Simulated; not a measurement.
# HfS2 (P-3m1): phonons and vibrational spectra, part 2 of 2

Aim: the vibrations of HfS2 (P-3m1), their spectra, and whether the structure is stable.

DFT PBEsol, scalar-relativistic, plane waves, PAW; PAW set soft_1.

So far: The structure; Relaxation.

**2. Relaxation (continued)**

Electrostatic potential energy in the ac plane at fractional y = 0.333, with atoms of S within 0.2 Å of it. With pseudopotentials it is smooth inside the atoms' cores, unlike the true potential.

Ten even steps from '_' (-30 eV) to '@' (14 eV), each cell a mean:
```
##******####%%%%%%%%%%%%%%%%
####**####%%%%%%########%%%%
%%%%####%%%%%%**==::--++##%%
%%%%%%%%%%%%##::______..++##
%%@@@@@@@@%%++____..____--##
@@@@@@@@@@%%++____::..__::##
@@@@@@@@@@%%**..________==##
@@@@@@@@@@@@%%++::....--**%%
@@@@@@@@@@@@@@##**++++##%%@@
@@@@@@@@@@@@@@@@%%%%%%@@@@@@
@@@@@@@@@@@@@@@@@@@@@@@@@@@@
@@@@@@@@@@@@@@@@@@@@@@@@@@@@
@@@@@@@@@@@@@@@@@@@@@@@@@@@@
@@@@@@@@@@@@@@@@@@@@@@@@@@@@
@@@@@@@@@@@@@@@@@@@@@@@@@@@@
@@%%%%%%@@@@@@@@@@@@@@@@@@@@
%%%%%%%%%%@@@@@@@@@@@@@@@@@@
%%%%%%%%%%@@@@@@@@@@@@@@@@@@
%%%%##%%%%%%@@@@@@@@@@@@@@@@
%%######%%%%@@@@@@@@@@@@@@%%
##########%%%%@@@@@@@@@@%%%%
##******####%%@@@@@@@@@@%%%%
##**++****##%%%%@@@@@@@@%%%%
```
Columns run along a (3.6 Å; values clipped at the 3rd and 97th percentile), rows up along c (5.9 Å). Atoms in or near the plane, at fractional coordinates: S at (0.67, 0.76).

In this step the volume went from 23.16 to 22.17 Å³/atom.

**3. Relaxing to small forces for the phonons**

Phonons need a cell at rest on their own settings, so the relaxation is repeated with tight tolerances on forces and stress on the k mesh and occupations of the first response run.

input.yaml reads:

```yaml
crystal:
  lattice:
    - [3.5930115901, 0.0, 0.0]
    - [-1.796505795, 3.1116393131, 0.0]
    - [0.0, 0.0, 5.9486465202]
  atoms:
    - { symbol: Hf, position: [0.0, 0.0, 0.0] }
    - { symbol: S, position: [0.6666666667, 0.3333333333, 0.7563581211] }
    - { symbol: S, position: [0.3333333333, 0.6666666667, 0.2436418789] }
kpoints:
  mp_grid: { grid: [9, 9, 4] }
hamiltonian:
  xc: pbesol
  pseudopotentials: { kind: paw, paw: { folder: soft_1 }, xc_functional: pbe }
scf:
  occupations: { method: fixed }
output:
  forces: true
  stress: true
  eigenvalues: true
  write_density: true
  write_potential: true
  elf: true
  volumetric_format: npy
relax:
  adjacent_minimum: "off"
  f_tol: 0.001
  max_steps: 60
  cell: { stress_tol: 0.01 }
```

On the command line:

```console
$ dft run input.yaml --threads 4 --pin off --max-ram 15360MiB --backend cpu --events-out ev --progress --plain --runs-dir out
```

Numbers of over 12 decimals in the logs are rounded to 6 here.

Log:

```text
[...]
Crystal: 3 atoms, lattice volume = 66.507 Å³
Basis set: ecut = 420 eV, 1291 PW (Γ), exchange–correlation on 50×50×80 points (8 copies of the dense FFT grid, shifted against one another)
Bands: 23, of which v1, the nominal top of the filled ones, is band 19 counted from 1 (18 counted from 0)
Symmetry: 12 space group operations
[...]
k-points: 43 of 324
[...]
--- Relaxed structure (3 steps of the walk, 3 accepted, 1 SCFs on fresh bases) ---
[...]
cell:  # Å, volume = 66.4915 Å³
    - [3.593152, -2.8868562149649552e-11, 0]
    - [-1.796576, 3.111761, 0]
    - [0, 0, 5.946814]
  atoms:
    - { symbol: Hf, position: [0, 0, 0.0] }
    - { symbol: S, position: [0.666667, 0.333333, 0.756318] }
    - { symbol: S, position: [0.333333, 0.666667, 0.243682] }
[key lines of the parts left out:]
SCF converged after 10 iterations
Free energy (F): -17373.347930 eV
Fermi energy:    8.439659 eV
P = ⅓ Tr σ = -0.0004 GPa (-0.004 kbar)
```

It took 6.1 s on 4 threads of Arm Neoverse V1, shared host; peak memory 0.4 GiB.

Little changed from the start: no atom moved by 0.005 Å and no cell edge by 0.1 %.

Numbers from this step:

```yaml
pressure: -4.40e-4 GPa
gap_on_the_k_mesh: 0.9617 eV
volume_per_atom: 22.16 Å³
direct_gap_on_mesh: 1.821 eV
```

ELF in the ac plane at fractional y = 0.333, with atoms of S within 0.2 Å of it. It is the smooth field of the valence electrons, not physical close to the nuclei.

Values, 23 rows by 14 columns, each cell a mean:
```
0.10 0.11 0.13 0.12 0.10 0.14 0.30 0.54 0.64 0.66 0.65 0.58 0.41 0.21
0.16 0.09 0.08 0.09 0.12 0.28 0.53 0.72 0.76 0.76 0.76 0.74 0.64 0.41
0.31 0.12 0.07 0.09 0.22 0.49 0.73 0.81 0.78 0.73 0.75 0.80 0.78 0.64
0.53 0.23 0.10 0.15 0.41 0.70 0.83 0.79 0.55 0.33 0.43 0.72 0.83 0.79
0.65 0.33 0.14 0.21 0.53 0.78 0.85 0.68 0.24 0.03 0.09 0.52 0.82 0.83
0.67 0.35 0.14 0.21 0.56 0.79 0.85 0.66 0.19 0.01 0.05 0.48 0.81 0.84
0.64 0.30 0.11 0.17 0.51 0.77 0.86 0.79 0.51 0.28 0.37 0.70 0.85 0.83
0.54 0.21 0.07 0.11 0.41 0.70 0.84 0.88 0.85 0.81 0.83 0.88 0.87 0.80
0.37 0.12 0.04 0.06 0.26 0.57 0.78 0.87 0.90 0.91 0.91 0.89 0.83 0.70
0.15 0.05 0.02 0.03 0.10 0.31 0.58 0.78 0.85 0.87 0.86 0.81 0.69 0.45
0.04 0.02 0.02 0.02 0.03 0.07 0.18 0.42 0.58 0.65 0.62 0.49 0.29 0.12
0.04 0.07 0.09 0.08 0.05 0.03 0.04 0.10 0.18 0.24 0.22 0.13 0.06 0.03
0.14 0.26 0.33 0.30 0.18 0.08 0.04 0.02 0.03 0.04 0.04 0.03 0.03 0.05
0.42 0.57 0.64 0.62 0.48 0.29 0.12 0.03 0.01 0.01 0.01 0.02 0.07 0.18
0.61 0.72 0.77 0.75 0.66 0.48 0.24 0.07 0.02 0.01 0.02 0.05 0.14 0.35
0.70 0.79 0.82 0.81 0.74 0.59 0.35 0.11 0.04 0.02 0.03 0.07 0.22 0.47
0.74 0.82 0.84 0.83 0.78 0.65 0.42 0.15 0.05 0.03 0.04 0.10 0.28 0.54
0.73 0.80 0.83 0.82 0.76 0.65 0.44 0.17 0.07 0.04 0.05 0.12 0.31 0.55
0.65 0.71 0.73 0.72 0.67 0.57 0.39 0.17 0.08 0.05 0.06 0.13 0.28 0.48
0.43 0.47 0.49 0.48 0.45 0.38 0.27 0.14 0.09 0.07 0.07 0.12 0.21 0.33
0.20 0.23 0.25 0.24 0.21 0.18 0.15 0.12 0.11 0.11 0.11 0.12 0.14 0.17
0.12 0.16 0.19 0.18 0.13 0.11 0.11 0.15 0.19 0.22 0.21 0.16 0.13 0.10
0.10 0.14 0.18 0.16 0.11 0.09 0.14 0.27 0.38 0.42 0.41 0.31 0.19 0.11
```
Columns run along a (3.6 Å), rows up along c (5.9 Å). Atoms in or near the plane, at fractional coordinates: S at (0.67, 0.76).

Valence density in the ac plane at fractional y = 0.333, with atoms of S within 0.2 Å of it. It is the smooth field of the valence electrons, not physical close to the nuclei.

Values in e/Å³, 23 rows by 14 columns, each cell a mean:
```
0.3 0.3 0.4 0.3 0.3 0.2 0.2 0.3 0.3 0.3 0.3 0.3 0.3 0.2
0.3 0.2 0.2 0.2 0.2 0.3 0.4 0.5 0.6 0.6 0.6 0.5 0.4 0.3
0.3 0.2 0.2 0.2 0.2 0.3 0.5 0.8 0.9 1.0 1.0 0.8 0.6 0.4
0.3 0.2 0.1 0.2 0.2 0.4 0.7 1.0 1.1 1.0 1.0 1.1 0.9 0.5
0.3 0.2 0.1 0.1 0.2 0.4 0.8 1.1 0.8 0.4 0.6 1.1 1.0 0.6
0.3 0.1 0.1 0.1 0.2 0.4 0.8 1.1 0.7 0.3 0.5 1.0 1.0 0.6
0.2 0.1 0.1 0.1 0.2 0.3 0.6 1.0 1.0 0.8 0.9 1.1 0.8 0.5
0.1 0.1 0.1 0.1 0.1 0.2 0.4 0.8 1.0 1.1 1.1 0.9 0.6 0.3
0.1 0.0 0.0 0.0 0.1 0.1 0.2 0.5 0.6 0.7 0.7 0.5 0.3 0.2
0.1 0.0 0.0 0.0 0.0 0.1 0.1 0.2 0.3 0.3 0.3 0.3 0.2 0.1
0.0 0.0 0.0 0.0 0.0 0.0 0.1 0.1 0.1 0.1 0.1 0.1 0.1 0.0
0.0 0.0 0.0 0.0 0.0 0.0 0.0 0.0 0.1 0.1 0.1 0.0 0.0 0.0
0.0 0.1 0.1 0.1 0.1 0.0 0.0 0.0 0.0 0.0 0.0 0.0 0.0 0.0
0.1 0.1 0.1 0.1 0.1 0.1 0.0 0.0 0.0 0.0 0.0 0.0 0.0 0.1
0.2 0.2 0.2 0.2 0.2 0.1 0.1 0.0 0.0 0.0 0.0 0.0 0.1 0.1
0.2 0.3 0.3 0.3 0.3 0.2 0.1 0.1 0.0 0.0 0.0 0.0 0.1 0.1
0.3 0.4 0.5 0.4 0.3 0.2 0.1 0.1 0.0 0.0 0.0 0.1 0.1 0.2
0.3 0.5 0.5 0.5 0.4 0.3 0.2 0.1 0.1 0.0 0.1 0.1 0.1 0.2
0.3 0.4 0.5 0.5 0.4 0.3 0.2 0.1 0.1 0.1 0.1 0.1 0.1 0.2
0.3 0.4 0.5 0.4 0.3 0.2 0.2 0.1 0.1 0.1 0.1 0.1 0.1 0.2
0.3 0.4 0.5 0.4 0.3 0.2 0.1 0.1 0.1 0.1 0.1 0.1 0.1 0.2
0.3 0.4 0.5 0.4 0.3 0.2 0.2 0.1 0.1 0.1 0.1 0.1 0.1 0.2
0.3 0.4 0.4 0.4 0.3 0.2 0.2 0.2 0.2 0.2 0.2 0.2 0.2 0.2
```
Columns run along a (3.6 Å), rows up along c (5.9 Å). Atoms in or near the plane, at fractional coordinates: S at (0.67, 0.76).

Electrostatic potential energy in the ac plane at fractional y = 0.333, with atoms of S within 0.2 Å of it. With pseudopotentials it is smooth inside the atoms' cores, unlike the true potential.

Values in eV, 23 rows by 14 columns, each cell a mean:
```
  3  -1  -3  -2   1   5   7   9   9   9   9   9   8   6
  5   2   1   1   4   6   7   6   4   2   3   5   7   7
  7   5   5   5   6   7   6  -2 -12 -18 -16  -6   3   7
  8   8   8   8   8   7   1 -19 -29 -30 -30 -24  -7   5
  9  10  11  10  10   7  -4 -28 -29 -25 -28 -29 -16   2
 10  12  12  12  11   7  -5 -30 -28 -21 -25 -30 -18   2
 11  13  13  13  12   9  -1 -23 -30 -29 -30 -27 -11   5
 12  13  14  14  13  11   6  -8 -21 -25 -24 -13   1   9
 13  14  14  14  13  12  10   5  -1  -5  -4   3   8  11
 14  14  14  14  14  14  13  11   9   8   9  10  12  13
 14  14  14  14  14  14  14  13  13  13  13  13  14  14
 14  14  14  14  14  14  14  14  14  14  14  14  14  14
 14  14  14  14  14  14  14  14  14  14  14  14  14  14
 13  13  13  13  13  13  14  14  14  14  14  14  14  14
 12  11  11  11  12  13  13  14  14  14  14  14  14  13
 11   9   9   9  10  12  13  14  14  14  14  14  13  12
 10   8   7   7   9  11  12  13  14  14  14  13  13  12
  9   7   6   6   8  10  12  13  13  13  13  13  12  11
  8   6   5   6   7   9  11  12  13  13  13  12  12  10
  7   5   4   5   6   8  10  11  12  12  12  12  11   9
  5   3   2   2   4   7   9  11  11  12  12  11  10   8
  3   0  -2  -1   2   5   8  10  11  12  11  10   9   7
  2  -2  -4  -3   1   4   7  10  11  11  11  10   9   6
```
Columns run along a (3.6 Å; values clipped at the 3rd and 97th percentile), rows up along c (5.9 Å). Atoms in or near the plane, at fractional coordinates: S at (0.67, 0.76).

The largest force component left is 0.36 meV/Å and the pressure is 0.000 GPa, within the tolerances set. The cell now holds 22.16 Å³/atom.

**4. Zone-centre response**

The zone centre is the only wavevector solved here; it holds the modes that light can see, as far as symmetry allows. The response to a homogeneous field gives the Born charges and the dielectric tensor.

input.yaml, the sections that differ from step 3:

```yaml
crystal:
  lattice:
    - [3.5931522557, 0.0, 0.0]
    - [-1.7965761278, 3.1117611331, 0.0]
    - [0.0, 0.0, 5.9468138358]
  atoms:
    - { symbol: Hf, position: [0.0, 0.0, 0.0] }
    - { symbol: S, position: [0.6666666667, 0.3333333333, 0.7563176825] }
    - { symbol: S, position: [0.3333333333, 0.6666666667, 0.2436823175] }
output:
  eigenvalues: true
phonons:
  method: dfpt
  dielectric: true
  rigid_motions: translations
# kpoints, hamiltonian, scf: as in step 3
# relax: removed
```

Log:

```text
[...]
Crystal: 3 atoms, lattice volume = 66.492 Å³
Basis set: ecut = 420 eV, 1291 PW (Γ), exchange–correlation on 50×50×80 points (8 copies of the dense FFT grid, shifted against one another)
Bands: 23, of which v1, the nominal top of the filled ones, is band 19 counted from 1 (18 counted from 0)
Symmetry: 12 space group operations
k-points: 95 of 324 (irreducible under 2 space group operations, time reversal used)
[...]
SCF iter   1: F=—  HF=-17375.163541 eV  |F-HF|=—  |Δ(HF+E_count)|=         —  Δρ=6.37e-2  dr2=8.47e0  ethr=3.10e-3  ⟨swp⟩=4.8  Hψ=8639  notcnv=0  defer=174
[...]
SCF iter  12: F=-17373.347930 eV  HF=-17373.347930 eV  |F-HF|=7.28e-12  |Δ(HF+E_count)|=  1.31e-10  Δρ=1.86e-7  dr2=2.00e-11  ethr=1.00e-12  ⟨swp⟩=9.8  Hψ=16235  notcnv=0
SCF 1 converged in 12 iterations: F = -17373.347930 eV  dr2 = 2.00e-11
[...]
NSCF: frozen V_eff on 4 k-points
DFPT response loops at Γ: preconditioner auto → Resta (q_TF=auto, 2.485 Å⁻¹)  ε∞=7.9 (no band partly filled); β = 1.00, the filter's whole step (`scf.mixing.beta` (0.50) is not read by the response loops at its default; to damp them type it under 1.00, their step now; it binds the ground state too); Broyden in place of MSR1
── the response to a field inside a basis, on 12×12×6 k-points: an SCF that follows is theirs, and a resumed run solves both again ──
Bands: 20, of which v1, the nominal top of the filled ones, is band 19 counted from 1 (18 counted from 0)
k-points: 234 of 864 (irreducible under 4 space group operations)
[...]
Eigensolver: Dense (234 Hₖ)
SCF iter   1: F=—  HF=-17373.345051 eV  |F-HF|=—  |Δ(HF+E_count)|=         —  Δρ=1.24e-4  dr2=6.07e-6  ethr=1.00e-1
[...]
SCF iter   4: F=-17373.345050 eV  HF=-17373.345050 eV  |F-HF|=4.96e-9  |Δ(HF+E_count)|=   4.80e-8  Δρ=9.80e-6  dr2=2.74e-8  ethr=6.24e-10
SCF 1 converged in 4 iterations: F = -17373.345050 eV  dr2 = 2.74e-8
[...]
WARN: field response: ε∞ stands inside a basis, on 12×12×6 points; the force constants stand on the 9×9×4 k-mesh, whose period is 12.00 times the interband length at k = (0.0000, 0.0000, 0.0000), direct gap 1.941 eV, under 14: take them and everything formed from them as unconverged, and compare with a denser kpoints.mp_grid
SCF converged after 12 iterations
Free energy (F): -17373.347930 eV
[...]
Internal energy: -17373.347930 eV  (E = F + TS)
E sigma→0 (E₀):  -17373.347930 eV
Fermi energy:    8.439658 eV
[...]
--- Band table (eV; the first three rows and the last of 95) ---
  k-point 0: bands = [... 15 lower, 5.6636, 8.4045, 8.4391, 8.4391, 10.3797, 10.3797, 10.9368, 13.8838]
  k-point 1: bands = [... 15 lower, 5.6810, 7.5214, 8.3777, 8.3777, 10.3601, 10.3601, 11.1772, 14.0828]
  k-point 2: bands = [... 15 lower, 5.6989, 6.5687, 8.3175, 8.3175, 10.3404, 10.3404, 11.2844, 14.2951]
  k-point 94: bands = [... 15 lower, 5.8904, 6.1880, 6.3630, 7.2930, 10.9098, 11.0062, 12.5900, 13.7589]
--- Phonons (Γ-DFPT): 4 representative perturbations + reference, on 95 of 324 k-points (Σ response iterations 15) ---
  k mesh reduced under 2 symmetry operations, with k and −k counted as one. Each operation leaves every solved perturbation unchanged. A smaller set is not considered because the run solves the response to a homogeneous field
  ASR residual: 5.864e-5 → 0.000e0 eV/Å²; symmetrization residual: 3.677e-5 eV/Å²
  ASR residual per site (eV/Å²): 5.86e-5 4.43e-5 4.43e-5
  Γ frequencies (cm⁻¹): 0.00 0.00 0.00 150.02 150.02 257.47 257.47 304.60 323.40
  ε∞ (high-frequency dielectric tensor):
       10.859767    -0.000000     0.000000
       -0.000000    10.859767    -0.000000
        0.000000    -0.000000     5.325727
  ε⁰ (static dielectric tensor: ions relaxed, cell fixed):
       43.042352    -0.000000     0.000000
       -0.000000    43.042352    -0.000000
        0.000000    -0.000000     5.902627
  ε⁰ − ε∞ (ionic part):
       32.182585    -0.000000     0.000000
       -0.000000    32.182585    -0.000000
        0.000000    -0.000000     0.576901
  softest optical mode at Γ: 150.02 cm⁻¹; the repairs (sum rule, projections) moved no ω² at Γ by more than (1.78 cm⁻¹)²
  Born effective charges Z* (e; rows j = field, columns β = displacement):
    site 0:
         6.79468   -0.00000    0.00000
        -0.00000    6.79468   -0.00000
         0.00000   -0.00000    1.84712
    site 1:
        -3.39734    0.00000   -0.00000
         0.00000   -3.39734    0.00000
        -0.00000    0.00000   -0.92356
    site 2:
        -3.39734    0.00000   -0.00000
         0.00000   -3.39734    0.00000
        -0.00000    0.00000   -0.92356
  Z* charge neutrality: 4.982e-3 e pre-enforcement
  solved inside a basis spanned on kpoints, on 12×12×6 k-points, its susceptibility summed on 18×18×10: ε∞ is read to err by 3.5e-2, Z* by 5.2e-2 e (field_mesh: kpoints solves on kpoints); Z* is corrected for what the basis lacks
  optical modes at Γ without the LO–TO term, one row a degenerate level:
      ω (cm⁻¹)  modes    IR ((D/Å)²/amu)
        150.02      2            45.1579
        257.47      2             0.0000
        304.60      1             1.6686
        323.40      1             0.0000
  optical modes at Γ + LO–TO along q̂ = [1.0000, 0.0000, 0.0000]:
      ω (cm⁻¹)  modes    IR ((D/Å)²/amu)
        150.02      1            22.5790
        257.47      2             0.0000
        298.66      1            22.5790
        304.60      1             1.6686
        323.40      1             0.0000
  optical modes at Γ + LO–TO along q̂ = [0.0000, 1.0000, 0.0000]:
      ω (cm⁻¹)  modes    IR ((D/Å)²/amu)
        150.02      1            22.5790
        257.47      2             0.0000
        298.66      1            22.5790
        304.60      1             1.6686
        323.40      1             0.0000
  optical modes at Γ + LO–TO along q̂ = [0.0000, 0.0000, 1.0000]:
      ω (cm⁻¹)  modes    IR ((D/Å)²/amu)
        150.02      2            45.1579
        257.47      2             0.0000
        320.67      1             1.6686
        323.40      1             0.0000
```

It took 2 min on 4 threads; peak memory 1.3 GiB; 7.4 min of CPU time.

This step gave:

- sum-rule residual before enforcement: 5.86e-5 eV/Å²
- miss of the charge sum rule: 0.004982 e
- estimated error of the dielectric tensor: 0.03468
- estimated error of the Born charges: 0.05204 e
- point group: -3m
- highest optical mode at the zone centre (no LO-TO term): 323.4 cm⁻¹
- lowest optical zone-centre mode: 150.0 cm⁻¹
- mean high-frequency dielectric constant: 9.015
- largest Born charge (third of the trace): 5.145 e
- mean static dielectric constant: 30.66
- top of the zone-centre spectrum with the field: 323.4 cm⁻¹

Without the LO-TO term. Patterns of degenerate modes are one choice out of their space. Modes at Γ, with each element's share of the kinetic energy:

```tsv
mode	frequency (cm⁻¹)	symmetry	Hf %	S %
1	0.0	acoustic	74	26
2	0.0	acoustic	74	26
3	0.0	acoustic	74	26
4	150.0	Eu	26	74
5	150.0	Eu	26	74
6	257.5	Eg	0	100
7	257.5	Eg	0	100
8	304.6	A2u	26	74
9	323.4	A1g	0	100
```

Displacements in mode 5 (150.0 cm⁻¹), the largest set to 1:
```
Hf1  0.00 -0.36  0.00
S2   0.00  1.00  0.00
S3   0.00  1.00  0.00
```

Displacements in mode 6 (257.5 cm⁻¹), the largest set to 1:
```
Hf1  0.00  0.00  0.00
S2  -0.49 -1.00  0.00
S3   0.49  1.00  0.00
```

Optical modes at the zone centre, without and with the macroscopic field of the longitudinal modes; each column is sorted by frequency, so a row need not hold one and the same mode. Modes with and without the field, by row:

```tsv
rank among optical modes	no field (cm⁻¹)	q along (1, 0, 0) (cm⁻¹)	q along (0, 0, 1) (cm⁻¹)
1	150	150	150
2	150	257.5	150
3	257.5	257.5	257.5
4	257.5	298.7	257.5
5	304.6	304.6	320.7
6	323.4	323.4	323.4
```

Born charge (rows field, columns displacement) (e), principal values of the symmetric part by kind of site:

```tsv
atom	atoms with these values	low	middle	high	mean
Hf1	1	1.85	6.79	6.79	5.15
S2	2	-3.40	-3.40	-0.92	-2.57
```

In full for Hf1:

```
6.79 0.00 0.00
0.00 6.79 0.00
0.00 0.00 1.85
```

High-frequency dielectric tensor:

```
10.86  0.00  0.00
 0.00 10.86  0.00
 0.00  0.00  5.33
```

Static dielectric tensor (ions relaxed, fixed cell):

```
43.04  0.00  0.00
 0.00 43.04  0.00
 0.00  0.00  5.90
```

Transverse modes. Lines of the infrared spectrum (strongest = 100):

```tsv
position (cm⁻¹)	label	relative intensity
150	Eu	100
258	Eg	0.0
305	A2u	3.7
323	A1g	0.0
```

Before it was imposed, the acoustic sum rule was missed by 5.9e-5 eV/Å² and the charge sum rule by 0.0050 e. Small misses are needed for a sound result but don't prove that mesh and cutoff are converged. The lowest optical mode is real, 150 cm⁻¹.

The log warns of the k mesh: “the force constants stand on the 9×9×4 k-mesh, whose period is 12.00 times the interband length at k = (0.0000, 0.0000, 0.0000), direct gap 1.941 eV, under 14: take them and everything formed from them as unconverged”.

**5. Summary of results**

```yaml
space_group_after_relaxation_within_0p01_a: P-3m1
volume_per_atom: 22.2 Å³
gap_on_the_k_mesh: 0.962 eV
highest_optical_mode_at_the_zone_centre_no_lo_to_term: 323 cm⁻¹
top_of_the_zone_centre_spectrum_with_the_field: 323 cm⁻¹
lowest_optical_zone_centre_mode: 150 cm⁻¹
mean_high_frequency_dielectric_constant: 9.02
mean_static_dielectric_constant: 30.7
largest_born_charge_third_of_the_trace: 5.15 e
imaginary_modes_at_gamma_the_only_wavevector_solved: none
```

In words: The structure is stable against zone-centre distortions, since no mode there is imaginary; other wavevectors were not solved, so zone-boundary instabilities are untested. Without the field, the optical modes at Γ span 150 to 323 cm⁻¹. No dispersion was computed. The highest mode in this list at Γ, 323.4 cm⁻¹, is mostly motion of S (100 % of the kinetic energy). The macroscopic field leaves the top of the zone-centre spectrum where it is. Lattice motion raises the mean dielectric constant from 9.015 to 30.66. The strongest infrared line is at 150 cm⁻¹. With the field response the log warns that the k mesh is coarse for the force constants too, so the frequencies may not be converged. Spin-orbit coupling is left out, which can matter for the heavy elements here. The PAW files were made for PBE and serve the other functionals too. These are harmonic frequencies at zero temperature: anharmonic shifts, linewidths and thermal expansion are left out.

[Logs are printed without paths, hosts, clocks, repeated set-up lines and the standing remarks that a program may print on its own settings, such as how far it seeks lower states.]

[Hosts, paths, dates, database ids (printed as entryN), source tags and the programs' standing remarks are cut or masked in the printed files.]
